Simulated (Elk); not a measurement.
## Which kernel shows the exciton? All-electron spectra of CsHgF3 (Pm-3m)

Can a cheap TDDFT kernel stand in for the Bethe-Salpeter equation in CsHgF3 (Pm-3m)?

Program: Elk 11.2.3 (patched build). Level of theory: LDA with a scissors shift, linear response and BSE, all-electron APW+lo. Results are calculated unless marked as measured.

### Step 1. The starting structure

It takes space group Pm-3m (No. 221, cubic). The conventional cell has a = 4.570 Å, b = 4.570 Å, c = 4.570 Å, α = 90.00°, β = 90.00°, γ = 90.00°. Nearest to Cs lie 12 F at 3.23 Å. Nearest to Hg lie 6 F at 2.29 Å. F has 2 Hg at 2.29 Å and 4 Cs at 3.23 Å nearest. Farther neighbours and most contacts between anions are not listed.

The cell and positions come from the Crystallography Open Database and are kept as given unless a step says otherwise. Spin-orbit coupling is left out unless a step names it.

### Step 2. Ground state

The input, elk.in:

```
tasks
  0

xctype
  3

rgkmax
  8.5

gmaxvr
  18.0

lmaxapw
  10

lmaxo
  8

nxlo
  2

lorbcnd
  .true.

autolinengy
  .true.

tshift
  .false.

ngridk
  4 4 4

swidth
  0.0005

maxscl
  80

sppath
  './'

avec
  8.6360483895 0.0000000000 0.0000000000
  0.0000000000 8.6360483895 0.0000000000
  0.0000000000 0.0000000000 8.6360483895

atoms
  3
  'Cs.in'
  1
  0.0000000000 0.0000000000 0.0000000000
  'Hg.in'
  1
  0.5000000000 0.5000000000 0.5000000000
  'F.in'
  3
  0.0000000000 0.5000000000 0.5000000000
  0.5000000000 0.0000000000 0.5000000000
  0.5000000000 0.5000000000 0.0000000000
```

Started as:

```sh
$ OMP_NUM_THREADS=4 elk > log
```

Numbers of over 12 decimals in the logs are rounded to 6 here.

What it wrote:

```text
┌─────────────────────────┐
│ Elk code version 11.2.3 │
└─────────────────────────┘

All units are atomic (Hartree, Bohr, etc.)

┌─────────────────────────────────────────────────┐
│ Ground-state run starting from atomic densities │
└─────────────────────────────────────────────────┘

Lattice vectors :
   8.636048390       0.000000000       0.000000000
   0.000000000       8.636048390       0.000000000
   0.000000000       0.000000000       8.636048390

Reciprocal lattice vectors :
  0.7275532771       0.000000000       0.000000000
   0.000000000      0.7275532771       0.000000000
   0.000000000       0.000000000      0.7275532771

Unit cell volume      :    644.0879903
Brillouin zone volume :   0.3851185198

Muffin-tin inner radius fraction :   0.1000000000E-01

Nuclei treated as point charges

Species : 1 (Cs)
 parameters loaded from : Cs.in
 name : caesium
 nuclear charge    :   -55.00000000
 electronic charge :    55.00000000
 atomic mass :    242271.8146
 muffin-tin radius :    2.800000000
 number of radial points in muffin-tin :    697
 inner part over the whole radius :   0.9860525787E-02
 number on inner part of muffin-tin    :    498
 approximate nuclear radius :   0.9115647269E-04
 number of mesh points to nuclear radius :    252
 atomic positions (lattice), magnetic fields (Cartesian) :
  1 :   0.00000000  0.00000000  0.00000000    0.00000000  0.00000000  0.00000000

Species : 2 (Hg)
 parameters loaded from : Hg.in
 name : mercury
 nuclear charge    :   -80.00000000
 electronic charge :    80.00000000
 atomic mass :    365653.2015
 muffin-tin radius :    2.489680780
 number of radial points in muffin-tin :    697
 inner part over the whole radius :   0.9893437529E-02
 number on inner part of muffin-tin    :    499
 approximate nuclear radius :   0.1038385165E-03
 number of mesh points to nuclear radius :    264
 atomic positions (lattice), magnetic fields (Cartesian) :
  1 :   0.50000000  0.50000000  0.50000000    0.00000000  0.00000000  0.00000000

Species : 3 (F)
 parameters loaded from : F.in
 name : fluorine
 nuclear charge    :   -9.000000000
 electronic charge :    9.000000000
 atomic mass :    34631.97045
 muffin-tin radius :    1.778343414
 number of radial points in muffin-tin :    297
 inner part over the whole radius :   0.9571648790E-02
 number on inner part of muffin-tin    :    204
 approximate nuclear radius :   0.5278478738E-04
 number of mesh points to nuclear radius :     88
 atomic positions (lattice), magnetic fields (Cartesian) :
  1 :   0.00000000  0.50000000  0.50000000    0.00000000  0.00000000  0.00000000
  2 :   0.50000000  0.00000000  0.50000000    0.00000000  0.00000000  0.00000000
  3 :   0.50000000  0.50000000  0.00000000    0.00000000  0.00000000  0.00000000

Total number of atoms per unit cell :    5
Total muffin-tin volume :    227.2685663
[...]
nuclear-nuclear             :     -2137.2998894908
 electron-nuclear            :     -65041.091862403
 Hartree                     :      8770.5518861636
 Madelung                    :     -34642.332055819
 xc potential                :     -776.08899234291
 exchange                    :     -563.74961337446
 correlation                 :     -15.684258054953
 electron entropic           :    -0.11479697016958E-11
 total energy                :     -27734.027097893

Difference between fixed linearisation and Fermi energies (dlefe) :  -0.1642379540

Density of states at Fermi energy :   0.2000129609E-06
 (states/Hartree/unit cell)

Estimated indirect band gap :   0.3880207383E-01
 from k-point 10 to k-point 1
Estimated direct band gap   :   0.1217005084
 at k-point 1

Charges :
 core                        :    104.0000000
 valence                     :    58.00000000
 interstitial                :    4.786452860
 muffin-tins (core leakage)
  species : 1 (Cs)
   atom 1                    :    52.91966533     (  0.8978713787E-05)
  species : 2 (Hg)
   atom 1                    :    77.72089138     (  0.4272141487E-03)
  species : 3 (F)
   atom 1                    :    8.857663475     ( -0.4582114941E-05)
[...]
total in muffin-tins        :    157.2135471
 total calculated charge     :    161.9992547
 total charge                :    162.0000000
 error                       :   0.7452859052E-03

[... loops left out ...]

┌──────────────────┐
│ Loop number : 14 │
└──────────────────┘

Energies :
 Fermi                       :     0.87016182018483E-01
 sum of occupied eigenvalues :     -17036.763418220
 electron kinetic            :      31254.635990553
 core electron kinetic       :      30731.398600750
 Coulomb                     :     -58409.105944395
 Coulomb potential           :     -47523.203804266
 nuclear-nuclear             :     -2137.2998894908
 electron-nuclear            :     -65051.786247673
 Hartree                     :      8779.9801927682
 Madelung                    :     -34647.504042262
 xc potential                :     -768.19560450656
 exchange                    :     -563.31659779718
 correlation                 :     -15.664056157094
 electron entropic           :    -0.28439113806535E-09
 total energy                :     -27733.450607797

Difference between fixed linearisation and Fermi energies (dlefe) :  -0.1485607162

Density of states at Fermi energy :   0.6844476956E-04
 (states/Hartree/unit cell)

Estimated indirect band gap :   0.1560054440E-01
 from k-point 10 to k-point 1
Estimated direct band gap   :   0.9503371176E-01
 at k-point 1

Charges :
 core                        :    104.0000000
 valence                     :    58.00000000
 interstitial                :    5.254316496
 muffin-tins (core leakage)
  species : 1 (Cs)
[...]
species : 2 (Hg)
[...]
species : 3 (F)
[...]
atom 2                    :    8.566350570     ( -0.4582104829E-05)
   atom 3                    :    8.566350570     ( -0.4582104829E-05)
 total in muffin-tins        :    156.7456835
 total calculated charge     :    161.9993036
 total charge                :    162.0000000
 error                       :   0.6963794344E-03

┌──────────────────────────────┐
│ Self-consistent loop stopped │
└──────────────────────────────┘

Warning : core states of species 2 leak from the muffin-tin :   0.4077131403E-03

Wrote STATE.OUT
```

It took 30 s on 4 threads of Arm Neoverse V2, shared host; peak memory 0.46 GiB; 96 s of CPU time.

Gap 0.42 eV, least direct gap 2.59 eV on this mesh.

### Step 3. TB09 potential

The TB09 potential is fitted to give wider gaps than a GGA at the cost of a density functional; the difference of the two least direct gaps sets the scissors shift.

Edit elk.in of step 2 so:

```diff
@@ -4,3 +4,3 @@
 xctype
-  3
+  100 208 12
 
@@ -18,9 +18,3 @@
 
-nxlo
-  2
-
 lorbcnd
-  .true.
-
-autolinengy
   .true.
@@ -37,3 +31,12 @@
 maxscl
-  80
+  35
+
+mixtype
+  3
+
+epspot
+  1.e-5
+
+epsengy
+  1.0
```

Started as:

```sh
$ OMP_NUM_THREADS=4 elk > log
```

What it wrote:

```text
┌─────────────────────────┐
│ Elk code version 11.2.3 │
└─────────────────────────┘

All units are atomic (Hartree, Bohr, etc.)

┌─────────────────────────────────────────────────┐
│ Ground-state run starting from atomic densities │
└─────────────────────────────────────────────────┘

Lattice vectors :
   8.636048390       0.000000000       0.000000000
   0.000000000       8.636048390       0.000000000
   0.000000000       0.000000000       8.636048390

Reciprocal lattice vectors :
  0.7275532771       0.000000000       0.000000000
[...]
species : 2 (Hg)
[...]
species : 3 (F)
[...]
atom 2                    :    8.820328582     ( -0.2856810126E-06)
   atom 3                    :    8.820328582     ( -0.2856810126E-06)
 total in muffin-tins        :    157.6423321
 total calculated charge     :    161.9992134
 total charge                :    162.0000000
 error                       :   0.7866357830E-03

Tran-Blaha '09 constant c :    1.453082084

┌──────────────────────────────┐
│ Self-consistent loop stopped │
└──────────────────────────────┘

Warning : core states of species 2 leak from the muffin-tin :   0.4091117240E-03

Wrote STATE.OUT
[key lines of the parts left out:]
total energy                :     -27152.691883313
```

The job ended after 2.4 min (4 threads; peak memory 0.59 GiB).

Gap 3.04 eV, least direct gap 5.36 eV on this mesh. The potential's own target was not met, but the gap had settled. The shift taken is 2.778 eV.

### Step 4. Shifted mesh for spectra

Spectra converge faster on a mesh shifted off the symmetry points, so the states are solved again there.

Edit elk.in of step 3 so:

```diff
@@ -4,3 +4,3 @@
 xctype
-  100 208 12
+  3
 
@@ -18,3 +18,9 @@
 
+nxlo
+  2
+
 lorbcnd
+  .true.
+
+autolinengy
   .true.
@@ -31,12 +37,9 @@
 maxscl
-  35
+  80
 
-mixtype
-  3
+vkloff
+  0.05 0.15 0.25
 
-epspot
-  1.e-5
-
-epsengy
-  1.0
+nempty
+  10
```

Started as:

```sh
$ OMP_NUM_THREADS=4 elk > log
```

What it wrote:

```text
┌─────────────────────────┐
│ Elk code version 11.2.3 │
└─────────────────────────┘

All units are atomic (Hartree, Bohr, etc.)

┌─────────────────────────────────────────────────┐
│ Ground-state run starting from atomic densities │
└─────────────────────────────────────────────────┘

Lattice vectors :
   8.636048390       0.000000000       0.000000000
   0.000000000       8.636048390       0.000000000
   0.000000000       0.000000000       8.636048390

Reciprocal lattice vectors :
  0.7275532771       0.000000000       0.000000000
[...]
species : 1 (Cs)
[...]
species : 2 (Hg)
[...]
species : 3 (F)
[...]
atom 2                    :    8.566354159     ( -0.4582104972E-05)
   atom 3                    :    8.566354159     ( -0.4582104972E-05)
 total in muffin-tins        :    156.7457511
 total calculated charge     :    161.9993175
 total charge                :    162.0000000
 error                       :   0.6825089013E-03

┌──────────────────────────────┐
│ Self-consistent loop stopped │
└──────────────────────────────┘

Warning : core states of species 2 leak from the muffin-tin :   0.4077117306E-03

Wrote STATE.OUT
[key lines of the parts left out:]
total energy                :     -27733.450675030
```

The job ended after 2.5 min (4 threads; peak memory 0.58 GiB).

Gap 0.57 eV, least direct gap 2.69 eV on this mesh.

### Step 5. Independent particles

The simplest spectrum: a sum over transitions, no local fields.

Edit elk.in of step 4 so:

```diff
@@ -1,3 +1,4 @@
 tasks
-  0
+  120
+  121
 
@@ -33,8 +34,2 @@
 
-swidth
-  0.0005
-
-maxscl
-  80
-
 vkloff
@@ -44,2 +39,20 @@
   10
+
+swidth
+  0.00551
+
+scissor
+  0.10209
+
+gmaxrf
+  2.5
+
+wplot
+  287 100 0
+  0.0 0.5279
+
+optcomp
+  1 1
+  2 2
+  3 3
```

Started as:

```sh
$ OMP_NUM_THREADS=4 elk > log
```

What it wrote:

```text
┌─────────────────────────────────┐
│ Elk code version 11.2.3 started │
└─────────────────────────────────┘

┌────────────────────┐
│ Current task : 120 │
└────────────────────┘
Info(checkmt): changed muffin-tin radius of species 2 (Hg) from   2.8000 to   2.4897
Info(checkmt): changed muffin-tin radius of species 3 (F) from   2.0000 to   1.7783

Info(genpmat): 1 of 64 k-points
Info(genpmat): 4 of 64 k-points
[... further progress lines ...]

Info(writepmat):
 momentum matrix elements written to file PMAT.OUT

┌────────────────────┐
│ Current task : 121 │
└────────────────────┘
Info(dielectric): 1 of 64 k-points
Info(dielectric): 4 of 64 k-points
[... further progress lines ...]

Info(dielectric):
 dielectric tensor written to EPSILON_ij.OUT
 optical conductivity written to SIGMA_ij.OUT
 for components
  i = 1, j = 1
  i = 2, j = 2
  i = 3, j = 3

┌──────────────────┐
│ Elk code stopped │
└──────────────────┘
```

Run time: 6.4 s. Hardware: 4 threads; peak memory 0.35 GiB; 25 s of CPU time.

ε(0) = 2.85, tallest peak 3.61 at 14.11 eV.

### Step 6. RPA with local fields

Local fields come in through the Hartree kernel.

Edit elk.in of step 5 so:

```diff
@@ -1,4 +1,3 @@
 tasks
-  120
-  121
+  320
 
@@ -47,3 +46,3 @@
 gmaxrf
-  2.5
+  1.5
 
@@ -57,2 +56,5 @@
   3 3
+
+fxctype
+  1
```

Started as:

```sh
$ OMP_NUM_THREADS=4 elk > log
```

What it wrote:

```text
┌─────────────────────────────────┐
│ Elk code version 11.2.3 started │
└─────────────────────────────────┘

┌────────────────────┐
│ Current task : 320 │
└────────────────────┘
Info(checkmt): changed muffin-tin radius of species 2 (Hg) from   2.8000 to   2.4897
Info(checkmt): changed muffin-tin radius of species 3 (F) from   2.0000 to   1.7783
Info(tddftlr): 1 of 64 k-points
Info(tddftlr): 2 of 64 k-points
[... further progress lines ...]

Info(tddftlr):
 Dielectric tensor written to EPSILON_TDDFT_ij.OUT
 Inverse written to EPSINV_TDDFT_ij.OUT
 Macroscopic part written to EPSM_TDDFT_ij.OUT
 for components
  i = 1, j = 1
  i = 2, j = 2
  i = 3, j = 3

 Faraday angle parameters Δδ and Δβ written to FARADAY.OUT
 MOKE Kerr angle written to KERR_TDDFT.OUT
 Magnetic linear dichroism (MLD) spectrum written to MLD.OUT

 Note that the q-vector is zero and therefore the head of the
 tensor is a 3 × 3 matrix and the wings are 3 × ngrf matrices

┌──────────────────┐
│ Elk code stopped │
└──────────────────┘
```

The job ended after 64 s (4 threads; peak memory 0.39 GiB).

ε(0) = 2.68, tallest peak 3.49 at 6.96 eV.

### Step 7. Bootstrap kernel

The bootstrap kernel is long-ranged and tied to the screening, and can bind an exciton.

Edit elk.in of step 6 so:

```diff
@@ -58,3 +58,3 @@
 fxctype
-  1
+  210
```

Started as:

```sh
$ OMP_NUM_THREADS=4 elk > log
```

What it wrote:

```text
┌─────────────────────────────────┐
│ Elk code version 11.2.3 started │
└─────────────────────────────────┘

┌────────────────────┐
│ Current task : 320 │
└────────────────────┘
Info(checkmt): changed muffin-tin radius of species 2 (Hg) from   2.8000 to   2.4897
Info(checkmt): changed muffin-tin radius of species 3 (F) from   2.0000 to   1.7783
Info(tddftlr): 1 of 64 k-points
Info(tddftlr): 2 of 64 k-points
[... further progress lines ...]
Info(tddftlr): done 10 bootstrap iterations
 head of matrix v⁻¹⸍² f_xc v⁻¹⸍² :   0.2706914426
  multiplied by -4π gives α :   -3.401608990

Info(tddftlr):
 Dielectric tensor written to EPSILON_TDDFT_ij.OUT
 Inverse written to EPSINV_TDDFT_ij.OUT
 Macroscopic part written to EPSM_TDDFT_ij.OUT
 for components
  i = 1, j = 1
  i = 2, j = 2
  i = 3, j = 3

 Faraday angle parameters Δδ and Δβ written to FARADAY.OUT
 MOKE Kerr angle written to KERR_TDDFT.OUT
 Magnetic linear dichroism (MLD) spectrum written to MLD.OUT

 Note that the q-vector is zero and therefore the head of the
 tensor is a 3 × 3 matrix and the wings are 3 × ngrf matrices

┌──────────────────┐
│ Elk code stopped │
└──────────────────┘
```

The job ended after 64 s (4 threads; peak memory 0.39 GiB; 4.1 min of CPU time).

ε(0) = 3.25, tallest peak 8.84 at 6.26 eV.

### Step 8. Adiabatic LDA kernel

A local kernel lacks the 1/q² term that binds excitons in a solid.

Edit elk.in of step 7 so:

```diff
@@ -58,3 +58,3 @@
 fxctype
-  210
+  3
```

Started as:

```sh
$ OMP_NUM_THREADS=4 elk > log
```

What it wrote:

```text
┌─────────────────────────────────┐
│ Elk code version 11.2.3 started │
└─────────────────────────────────┘

┌────────────────────┐
│ Current task : 320 │
└────────────────────┘
Info(checkmt): changed muffin-tin radius of species 2 (Hg) from   2.8000 to   2.4897
Info(checkmt): changed muffin-tin radius of species 3 (F) from   2.0000 to   1.7783
Info(tddftlr): 1 of 64 k-points
Info(tddftlr): 2 of 64 k-points
[... further progress lines ...]

Info(tddftlr):
 Dielectric tensor written to EPSILON_TDDFT_ij.OUT
 Inverse written to EPSINV_TDDFT_ij.OUT
 Macroscopic part written to EPSM_TDDFT_ij.OUT
 for components
  i = 1, j = 1
  i = 2, j = 2
  i = 3, j = 3

 Faraday angle parameters Δδ and Δβ written to FARADAY.OUT
 MOKE Kerr angle written to KERR_TDDFT.OUT
 Magnetic linear dichroism (MLD) spectrum written to MLD.OUT

 Note that the q-vector is zero and therefore the head of the
 tensor is a 3 × 3 matrix and the wings are 3 × ngrf matrices

┌──────────────────┐
│ Elk code stopped │
└──────────────────┘
```

Run time: 70 s. Hardware: 4 threads; peak memory 0.39 GiB.

ε(0) = 2.72, tallest peak 3.47 at 6.96 eV.

### Step 9. Inverse dielectric matrix

The static inverse dielectric matrix screens the electron-hole attraction in the next steps.

Edit elk.in of step 8 so:

```diff
@@ -1,3 +1,3 @@
 tasks
-  320
+  180
 
@@ -46,3 +46,3 @@
 gmaxrf
-  1.5
+  2.5
 
@@ -56,5 +56,2 @@
   3 3
-
-fxctype
-  3
```

Started as:

```sh
$ OMP_NUM_THREADS=4 elk > log
```

What it wrote:

```text
┌─────────────────────────────────┐
│ Elk code version 11.2.3 started │
└─────────────────────────────────┘

┌────────────────────┐
│ Current task : 180 │
└────────────────────┘
Info(checkmt): changed muffin-tin radius of species 2 (Hg) from   2.8000 to   2.4897
Info(checkmt): changed muffin-tin radius of species 3 (F) from   2.0000 to   1.7783

Info(epsinv): 1 of 10 q-points
Info(epsinv): 2 of 10 q-points
[... further progress lines ...]

Info(writeepsinv):
 inverse RPA dielectric function, ϵ⁻¹(G,G',q,w), written to EPSINV.OUT

┌──────────────────┐
│ Elk code stopped │
└──────────────────┘
```

Wall time 27 min (4 threads); peak memory 0.39 GiB.

### Step 10. BSE

Light makes an electron and a hole together. The Bethe-Salpeter equation adds their screened attraction and their exchange, in a window of bands around the gap.

Edit elk.in of step 9 so:

```diff
@@ -1,3 +1,5 @@
 tasks
-  180
+  185
+  186
+  187
 
@@ -57,2 +59,8 @@
 
+nvbse
+  4
+
+ncbse
+  4
+
 sppath
```

Started as:

```sh
$ OMP_NUM_THREADS=4 elk > log
```

What it wrote:

```text
┌─────────────────────────────────┐
│ Elk code version 11.2.3 started │
└─────────────────────────────────┘

┌────────────────────┐
│ Current task : 185 │
└────────────────────┘
Info(checkmt): changed muffin-tin radius of species 2 (Hg) from   2.8000 to   2.4897
Info(checkmt): changed muffin-tin radius of species 3 (F) from   2.0000 to   1.7783

Info(writehmlbse): setting up BSE Hamiltonian matrix
Info(hmlxbse): 1 of 64 k-points
Info(hmlxbse): 2 of 64 k-points
[... further progress lines ...]

Info(writehmlbse): BSE Hamiltonian matrix written to HMLBSE.OUT

┌────────────────────┐
│ Current task : 186 │
└────────────────────┘
Info(writeevbse): diagonalising the BSE Hamiltonian matrix

Info(writeevbse):
 BSE eigenvectors and eigenvalues written to EVBSE.OUT
 BSE eigenvalues written to EIGVAL_BSE.OUT

┌────────────────────┐
│ Current task : 187 │
└────────────────────┘

Info(dielectric_bse):
 dielectric tensor written to EPSILON_BSE_ij.OUT
 for components
  i = 1, j = 1
  i = 2, j = 2
  i = 3, j = 3

┌──────────────────┐
│ Elk code stopped │
└──────────────────┘
```

The job ended after 3.7 min (4 threads; peak memory 0.43 GiB; 17 min of CPU time).

ε(0) = 1.77, tallest peak 5.50 at 5.46 eV; lowest state 4.705 eV.

The ε₂, BSE has structure finer than the step of the table below, so its rows give means over 0.5 eV, whole bins alone (the curve runs from 0 to 14.3 eV). Peaks (eV: height): 4.75: 2.04, 5.46: 5.50.

Broadening 0.15 eV; scissors 2.78 eV from TB09; shifted mesh; transition window only; mean of xx, yy and zz. Limits: finite bands, cutoff and mesh; exciton not shown settled in the k mesh. Table of ε₂, BSE by photon energy; means over each step:

```
photon energy (eV)  ε₂, BSE
               0.5  0.00363
               1.0  0.00765
               1.5   0.0126
               2.0   0.0192
               2.5   0.0291
               3.0   0.0457
               3.5   0.0794
               4.0    0.177
               4.5    0.977
               5.0     1.77
               5.5     4.54
               6.0     1.98
               6.5    0.905
               7.0    0.537
               7.5    0.357
               8.0    0.348
               8.5    0.320
               9.0    0.286
               9.5    0.235
              10.0    0.508
              10.5    0.370
              11.0    0.310
              11.5    0.216
              12.0    0.208
              12.5    0.107
              13.0   0.0319
              13.5   0.0146
              14.0  0.00982
```

[end of part 1 of 2]

[Paths, hosts, dates, memory and timing lines, banners, echoed tables and standing remarks are left out of the program output.]

[Logs are printed without paths, hosts, clocks, repeated set-up lines and the standing remarks that a program may print on its own settings, such as how far it seeks lower states.]

[Runs of the session that timed out or met a known fault of the program may be left out.]

[Hosts, paths, dates, database ids (printed as entryN), source tags and the programs' standing remarks are cut or masked in the printed files.]
